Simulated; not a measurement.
# ZnO (P6_3mc): the host for defect calculations

Before any defect goes in: ZnO (P6_3mc) at rest, and how it screens a charge.

Main program and level: unnamed code; plane-wave PAW DFT, r2SCAN; relaxation of the host's cell and atoms; PAW set soft_1, in the first sound run; inputs show where later runs differ.

This is a report of a sequence of runs, with most program output left out.

## 1. The starting structure

It takes space group P6_3mc (No. 186, hexagonal). Conventional cell: a = 3.237 Å, b = 3.237 Å, c = 5.222 Å, α = 90.00°, β = 90.00°, γ = 120.00°. Zn has 4 O at 1.97 to 1.98 Å nearest. Nearest to O lie 4 Zn at 1.97 to 1.98 Å. Farther neighbours and most contacts between anions are not listed.

## 2. Host cell relaxation

Lattice and positions are set free, within the symmetry that the program keeps.

The input, cell/input.yaml:

```yaml
crystal:
  lattice:
    - [3.237351, 0.0, 0.0]
    - [-1.6186755, 2.8036282, 0.0]
    - [0.0, 0.0, 5.2220613]
  atoms:
    - { symbol: Zn, position: [0.66666667, 0.33333333, 0.5005917] }
    - { symbol: Zn, position: [0.33333333, 0.66666667, 0.0005917] }
    - { symbol: O, position: [0.66666667, 0.33333333, 0.8797183] }
    - { symbol: O, position: [0.33333333, 0.66666667, 0.3797183] }
basis:
  ecutwfc: 500
  xc_grid: 2
hamiltonian:
  xc: r2scan
  pseudopotentials: { kind: paw, paw: { folder: soft_1 } }
kpoints:
  mp_grid: { grid: [10, 10, 6] }
scf:
  occupations: { method: fixed }
  max_iter: 100
relax:
  f_tol: 0.005
  max_steps: 60
  cell: {}
output:
  forces: true
  stress: true
checkpoint:
  write: "../cell.run"
  compress: false
  write_wavefunctions: false
  write_every: 100000
```

On the command line:

```console
$ dft run input.yaml --threads 32 --pin off --max-ram 84787MiB --backend cuda --events-out ev --progress --plain --runs-dir out --max-vram 78GiB
```

Run time: 2.9 s. Hardware: 1 × NVIDIA GB200 with 32 threads of Arm Neoverse V2, shared host; peak memory 0.97 GiB.

Relaxation path:

| step | energy less that of the first step (eV) | largest force component (eV/Å) | pressure (GPa) | volume (Å³) |
| --- | --- | --- | --- | --- |
| 1 | 0.0000 | 0.0061 | -0.50 | 47.40 |
| 2 | -0.0003 | 0.0062 | -0.23 | 47.31 |
| 3 | -0.0004 | 0.0040 | 0.01 | 47.24 |
| 4* | -0.0002 | 0.0041 | 0.01 | 47.24 |

Relaxation steps marked * repeat the geometry before them on a plane-wave basis chosen anew for their cell, so energy and pressure can jump there.

The run keeps the 12 symmetry operations that it works with, so distortions that break them were not tested.

| conventional cell, symmetrised | before | after | change |
| --- | --- | --- | --- |
| a (Å) | 3.237 | 3.235 | -0.1 % |
| b (Å) | 3.237 | 3.235 | -0.1 % |
| c (Å) | 5.222 | 5.212 | -0.2 % |
| volume (Å³/atom) | 11.85 | 11.81 | -0.3 % |

The relaxed structure:

```xyz
4
Lattice="3.2349 0.0000 0.0000 -1.6174 2.8015 0.0000 0.0000 0.0000 5.2122" Properties=species:S:1:pos:R:3 pbc="T T T"
Zn    1.6175    0.9338    2.6083
Zn    0.0000    1.8677    0.0022
O     1.6175    0.9338    4.5862
O     0.0000    1.8677    1.9801
```

Numbers from this step:

```yaml
pressure: 0.006307 GPa
```

The cell shrank by 0.3 % in volume.

## 3. Dielectric tensors of the host

The response to a uniform electric field gives the electronic dielectric tensor.

This step: plane-wave PAW DFPT, PBEsol; dielectric tensors, Born charges and zone-centre modes of the host; PAW set soft_1.

The input, eps/input.yaml:

```yaml
crystal:
  lattice:
    - [3.2348953597, 0.0, 0.0]
    - [-1.6174476799, 2.8015015601, 0.0]
    - [0.0, 0.0, 5.2122082498]
  atoms:
    - { symbol: Zn, position: [0.6666666667, 0.3333333333, 0.5004175113] }
    - { symbol: Zn, position: [0.3333333333, 0.6666666667, 0.0004175113] }
    - { symbol: O, position: [0.6666666667, 0.3333333333, 0.8798924887] }
    - { symbol: O, position: [0.3333333333, 0.6666666667, 0.3798924887] }
basis:
  ecutwfc: 420
hamiltonian:
  xc: pbesol
  pseudopotentials: { kind: paw, paw: { folder: soft_1 }, xc_functional: pbe }
kpoints:
  mp_grid: { grid: [9, 9, 5] }
scf:
  occupations: { method: fixed }
  max_iter: 100
phonons:
  method: dfpt
  dielectric: true
  rigid_motions: translations
```

The job ended after 9.8 s (1 × NVIDIA GB200 with 32 threads; peak memory 2.4 GiB).

Electronic dielectric tensor:

```
5.30 0.00 0.00
0.00 5.30 0.00
0.00 0.00 5.34
```

Static dielectric tensor:

```
10.11  0.00  0.00
 0.00 10.11  0.00
 0.00  0.00 10.97
```

The principal values of the electronic dielectric tensor are 5.30, 5.30 and 5.34. The principal values of the static dielectric tensor are 10.11, 10.11 and 10.97.

## 4. Defect free supercell relaxed in its symmetry

This cell, the one that will hold the defects, is built from the relaxed host. Its coarser k-points can move the atoms a little, so it is relaxed from the symmetric sites, as the reference for the test of stability.

This step: plane-wave PAW DFT, r2SCAN; relaxation of the defect-free supercell in its symmetry; PAW set soft_1.

System of this step: ZnO (P6_3mc). The cell holds 72 atoms: 36 Zn and 36 O. Cell: a = 9.705 Å, b = 9.705 Å, c = 10.424 Å, α = 90.0°, β = 90.0°, γ = 120.0°.

The input, pristine.symmetric/input.yaml:

```yaml
crystal:
  lattice:
    - [9.7046860791, 0.0, 0.0]
    - [-4.8523430396, 8.4045046803, 0.0]
    - [0.0, 0.0, 10.4244164997]
  atoms:
    - { symbol: Zn, position: [0.2222222222, 0.1111111111, 0.2502087556] }
    - { symbol: Zn, position: [0.1111111111, 0.2222222222, 0.0002087556] }
    - { symbol: O, position: [0.2222222222, 0.1111111111, 0.4399462444] }
    - { symbol: O, position: [0.1111111111, 0.2222222222, 0.1899462443] }
    - { symbol: Zn, position: [0.2222222222, 0.1111111111, 0.7502087556] }
    - { symbol: Zn, position: [0.1111111111, 0.2222222222, 0.5002087556] }
    - { symbol: O, position: [0.2222222222, 0.1111111111, 0.9399462444] }
    - { symbol: O, position: [0.1111111111, 0.2222222222, 0.6899462444] }
[... 60 atom lines left out ...]
    - { symbol: Zn, position: [0.8888888889, 0.7777777778, 0.7502087556] }
    - { symbol: Zn, position: [0.7777777778, 0.8888888889, 0.5002087556] }
    - { symbol: O, position: [0.8888888889, 0.7777777778, 0.9399462444] }
    - { symbol: O, position: [0.7777777778, 0.8888888889, 0.6899462444] }
basis:
  ecutwfc: 500
  xc_grid: 2
hamiltonian:
  xc: r2scan
  pseudopotentials: { kind: paw, paw: { folder: soft_1 } }
kpoints:
  mp_grid: { grid: [1, 1, 1] }
scf:
  occupations: { method: fermi_dirac, width: 0.01 }
  max_iter: 100
  lower_state_search: "off"
output:
  forces: true
relax:
  f_tol: 0.015
  max_steps: 60
  escape_saddle: false
checkpoint:
  write: "../pristine.symmetric.run"
  compress: false
  write_wavefunctions: false
  write_every: 100000
```

The job ended after 2 s (1 × NVIDIA GB200 with 32 threads; peak memory 1.3 GiB; 5.9 s of CPU time).

Hardly anything moved in the relaxation; the energy changed by under 0.2 meV an atom.

## 5. Defect free supercell relaxed from displaced atoms

This step: plane-wave PAW DFT, r2SCAN; relaxation of the defect-free supercell from random displacements, a test of the host's stability; PAW set soft_1.

pristine.rattled/input.yaml, as its differences from pristine.symmetric/input.yaml of step 4:

```diff
@@ -94,6 +94,6 @@
   f_tol: 0.015
-  max_steps: 60
-  escape_saddle: false
+  max_steps: 120
+  random_displacement: { amplitude: 0.06, seed: 7558 }
 checkpoint:
-  write: "../pristine.symmetric.run"
+  write: "../pristine.rattled.run"
   compress: false
```

Run time: 3.3 s. Hardware: 1 × NVIDIA GB200 with 32 threads; peak memory 1.3 GiB.

Step by step:

| step | energy less that of the first step (eV) | largest force component (eV/Å) |
| --- | --- | --- |
| 1 | 0.0000 | 1.2388 |
| 2 | -0.9064 | 0.7676 |
| 3 | -1.5521 | 0.0137 |
| 4 | -1.5521 | 0.0137 |

The relaxation ends 22 meV an atom lower than the displaced start, with a largest force component of 0.014 eV/Å.

## 6. Host on a dense mesh

This step: plane-wave PAW DFT, r2SCAN; single point of the defect-free host, a test of the k-point sampling; PAW set soft_1.

System of this step: ZnO (P6_3mc). Symmetry: P6_3mc, No. 186, hexagonal system. The conventional cell has a = 3.235 Å, b = 3.235 Å, c = 5.212 Å, α = 90.00°, β = 90.00°, γ = 120.00°. Nearest to Zn lie 4 O at 1.97 to 1.98 Å. Nearest to O lie 4 Zn at 1.97 to 1.98 Å. Farther neighbours and most contacts between anions are not listed.

The input, dense/input.yaml:

```yaml
crystal:
  lattice:
    - [3.2348953597, 0.0, 0.0]
    - [-1.6174476799, 2.8015015601, 0.0]
    - [0.0, 0.0, 5.2122082498]
  atoms:
    - { symbol: Zn, position: [0.6666666667, 0.3333333333, 0.5004175113] }
    - { symbol: Zn, position: [0.3333333333, 0.6666666667, 0.0004175113] }
    - { symbol: O, position: [0.6666666667, 0.3333333333, 0.8798924887] }
    - { symbol: O, position: [0.3333333333, 0.6666666667, 0.3798924887] }
basis:
  ecutwfc: 500
  xc_grid: 2
hamiltonian:
  xc: r2scan
  pseudopotentials: { kind: paw, paw: { folder: soft_1 } }
kpoints:
  mp_grid: { grid: [10, 10, 6] }
scf:
  occupations: { method: fermi_dirac, width: 0.01 }
  max_iter: 100
  lower_state_search: "off"
checkpoint:
  write: "../dense.run"
  compress: false
  write_wavefunctions: false
  write_every: 100000
```

It took 1 s on 1 × NVIDIA GB200 with 32 threads; peak memory 1.1 GiB; 2.4 s of CPU time.

## 7. Defect free supercell at the zone centre

The supercell is run at the zone centre, to see how far that sampling misses the dense mesh.

System of this step: ZnO (P6_3mc). The cell holds 72 atoms: 36 Zn and 36 O. Cell: a = 9.705 Å, b = 9.705 Å, c = 10.424 Å, α = 90.0°, β = 90.0°, γ = 120.0°.

pristine.sampling_gamma/input.yaml, as its differences from pristine.rattled/input.yaml of step 5:

```diff
@@ -90,10 +90,4 @@
   lower_state_search: "off"
-output:
-  forces: true
-relax:
-  f_tol: 0.015
-  max_steps: 120
-  random_displacement: { amplitude: 0.06, seed: 7558 }
 checkpoint:
-  write: "../pristine.rattled.run"
+  write: "../pristine.sampling_gamma.run"
   compress: false
```

Elapsed: 1.4 s, on 1 × NVIDIA GB200 with 32 threads; peak memory 1.2 GiB; 3.1 s of CPU time.

## 8. Defect free supercell at the quarter point

The supercell is run at one point off the zone centre, to see how far that sampling misses the dense mesh.

pristine.sampling_quarter/input.yaml, as its differences from pristine.sampling_gamma/input.yaml of step 7:

```diff
@@ -85,3 +85,3 @@
 kpoints:
-  mp_grid: { grid: [1, 1, 1] }
+  mp_grid: { grid: [1, 1, 1], shift: [0.25, 0.25, 0.25] }
 scf:
@@ -91,3 +91,3 @@
 checkpoint:
-  write: "../pristine.sampling_gamma.run"
+  write: "../pristine.sampling_quarter.run"
   compress: false
```

It took 1.8 s on 1 × NVIDIA GB200 with 32 threads; peak memory 1.4 GiB; 3.4 s of CPU time.

## 9. Results

```yaml
primitive_cell_vectors_lengths: 3.235, 3.235, 5.212 Å
electronic_dielectric_constant: principal values (5.30, 5.30, 5.34)
static_dielectric_constant: principal values (10.11, 10.11, 10.97)
gap_on_the_k_mesh_of_the_response_run_pbesol: 0.70 eV
supercell_relaxed_in_its_symmetry_less_the_displaced_and_relaxed_one: 0.000 eV
energy_an_atom_at_the_zone_centre_alone_less_that_on_the_dense_mesh: 0.028 eV
energy_an_atom_at_one_point_at_less_that_on_the_dense_mesh: -0.008 eV
```

Step 5: The energy fell by 1.552 eV from the randomly displaced start; against the sites as typed, Zn17 ends farthest off, by 0.01 Å, once the mean shift is taken out. The displaced cell ends within 0.01 eV of the symmetric one relaxed in its symmetry, so no lower structure shows in this supercell. The k-mesh can miss the band edges, so this gap is an upper bound at this level. All at zero temperature.

[Logs are printed without paths, hosts, clocks, repeated set-up lines and the standing remarks that a program may print on its own settings, such as how far it seeks lower states.]

[Hosts, paths, dates, database ids (printed as entryN), source tags and the programs' standing remarks are cut or masked in the printed files.]

[Runs of the host that timed out are not shown.]

[For some hosts the program warned that the k-mesh of the response run may be too coarse for force constants and the static dielectric constant; such warnings are not always shown.]

[The program warned that the k-mesh of a response run behind this text may be too coarse: force constants, and the static dielectric constant and all else formed from them, are not shown converged.]
